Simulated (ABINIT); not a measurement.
# Calculated records

```
! title: SiC (Moissanite 3C): the gap against temperature
! method: DFT LDA, scalar-relativistic, plane waves, PseudoDojo norm-conserving pseudopotentials
! program: ABINIT 10.8.3
! settings of one run: cutoff 37 Ha, 12×12×12 k-mesh, nonlocal form spherical harmonics, fixed occupations, tolvrs 1.00e-10, 4×4×4 q-mesh
! notes: The program’s warnings: ASR/=0 not allowed with q/=0 => ASR reset to 0 locally 
. The base run prints -0.34 GPa, mostly the error of a finite basis; the relaxation, with a smoothed and higher cutoff, had brought the cell to rest. These are harmonic frequencies at zero temperature: anharmonic shifts and linewidths and thermal expansion are left out.
! space group after relaxation: F-43m
! volume per atom: 10.1 Å³
! highest optical zone-centre mode (no LO-TO term): 798.0 cm⁻¹
! highest mode moved by the LO-TO term: 973.7 cm⁻¹
! mean high-frequency dielectric constant: 6.88
! largest Born charge in size (third of the trace): 2.72 e
! mean static dielectric constant: 10.2
! q mesh: 4×4×4
! lowest mode on the q mesh (acoustic ones at the zone centre apart): 196.8 cm⁻¹
! zero-point energy per atom: 111.4 meV
! heat capacity at 300 K: 13.4 J/(mol atoms K)
! vibrational entropy at 300 K: 8.4 J/(mol atoms K)
! Kohn-Sham gap on the mesh: 1.31 eV
! zero-point shift of the gap: -149 meV
! shift of the gap at 300 K: -174 meV
! imaginary modes on the q mesh: none
CELL_PARAMETERS angstrom
-2.16286 0.00000 2.16286
0.00000 2.16286 2.16286
-2.16286 2.16286 0.00000
ATOMIC_POSITIONS crystal
Si 0.00000 0.00000 0.00000
C 0.25000 0.25000 0.25000
```

Wall times in the study that this comes from, which may hold more runs than are used here (ABINIT, LDA, SiC, 2 atoms), on shared hosts:

| run | k-mesh | cutoff | q-mesh | fine q-mesh | hardware | runs | wall time |
| --- | --- | --- | --- | --- | --- | --- | --- |
| single point | 8×8×8 | 37 Ha | – | – | 8 MPI ranks of Arm Neoverse V2 | 1 | 2.6 s |
| relax cell and atoms | 10×10×10 | 46 Ha | – | – | 8 MPI ranks of Arm Neoverse V2 | 1 | 9.1 s |
| single point | 12×12×12 | 37 Ha | – | – | 8 MPI ranks of Arm Neoverse V2 | 1 | 3 s |
| non-self-consistent bands | 12×12×12 | 37 Ha | – | – | 8 MPI ranks of Arm Neoverse V2 | 1 | 2.7 s |
| zone-centre linear response | 12×12×12 | 37 Ha | – | – | 8 MPI ranks of Arm Neoverse V2 | 1 | 59 s |
| phonons by linear response | 12×12×12 | 37 Ha | 4×4×4 | – | 8 MPI ranks of Arm Neoverse V2 | 1 | 10 min |
| phonon dispersion | 12×12×12 | 37 Ha | 4×4×4 | – | 1 thread of Arm Neoverse V2 | 1 | 0.77 s |
| phonon density of states | 12×12×12 | 37 Ha | 4×4×4 | – | 1 thread of Arm Neoverse V2 | 1 | 5.5 s |
| zone-centre analysis | 12×12×12 | 37 Ha | – | – | 1 thread of Arm Neoverse V2 | 1 | 0.56 s |
| non-self-consistent bands | 24×24×24 | 37 Ha | – | – | 8 MPI ranks of Arm Neoverse V2 | 1 | 13 s |
| band edges against temperature | 24×24×24 | 37 Ha | 4×4×4 | 4×4×4 | 8 MPI ranks of Arm Neoverse V2 | 1 | 2.8 s |
| band edges against temperature | 24×24×24 | 37 Ha | 4×4×4 | 12×12×12 | 8 MPI ranks of Arm Neoverse V2 | 1 | 10 s |
| band edges against temperature | 24×24×24 | 37 Ha | 4×4×4 | 24×24×24 | 8 MPI ranks of Arm Neoverse V2 | 2 | 40 to 41 s each |

Each time is that of one step. Some steps read the files of earlier runs, which need not all be listed here.

[Host names and launcher messages were left out of these logs when they were recorded.]

[Logs are printed without paths, hosts, clocks, repeated set-up lines and the standing remarks that a program may print on its own settings, such as how far it seeks lower states.]

[Hosts, paths, dates, database ids (printed as entryN), source tags and the programs' standing remarks are cut or masked in the printed files.]
